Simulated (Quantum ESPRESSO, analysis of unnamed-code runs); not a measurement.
# Calculated records

## MgF2 (P4_2/mnm), nudged elastic band: F_i by the interstitialcy path (q = −1) (Quantum ESPRESSO)

The cell holds 73 atoms: 24 Mg and 49 F. Its edges and angles: a = 9.195 Å, b = 9.195 Å, c = 9.131 Å, α = 90.0°, β = 90.0°, γ = 90.0°. It derives from MgF2 (space group P4_2/mnm). Nearest the centre at fractional (0.194, 0.421, 0.169): F73 at 0.92 Å, Mg1 at 1.65 Å, F9 at 2.15 Å, F3 at 2.18 Å, Mg26 at 2.47 Å, F22 at 2.48 Å, Mg20 at 2.50 Å, F29 at 2.56 Å. The cell carries charge −1.

- method: Quantum ESPRESSO plane-wave DFT, PBEsol, GBRV 1.5 PBEsol potentials; relaxation of all atoms of a defect supercell at fixed charge in a uniform background (and 1 further level or step)
- program: Quantum ESPRESSO 7.5
- settings of one run: cutoff 489.805 eV, 296 bands, potential files Mg: mg_pbesol_v1.4.uspp.F.UPF, F: f_pbesol_v1.4.uspp.F.UPF, valence Mg: 10.0, F: 7.0 e, potential kinds Mg: us, F: us, k points zone centre
- cost: 3 runs, 90 min in all on 4 MPI ranks of Arm Neoverse V1, shared host (the runs of this entry)
- notes: The cell carries charge −1 in a uniform background.
- barrier forward: 0.89 eV (in doubt, see below)
- barrier backward: 0.89 eV
- end less start: 0.00 eV
- hop length: 2.25 Å
- band iterations, as the log counts them: 27

The top of the band lies 0.89 eV above the start and 0.89 eV above the end. In at least one step between neighbouring images a covalent bond changes partner or an atom goes far. The images sample such a step coarsely, so the top may lie higher.

[Hosts, paths, dates, database ids (printed as entryN), source tags and the programs' standing remarks are cut or masked in the printed files.]
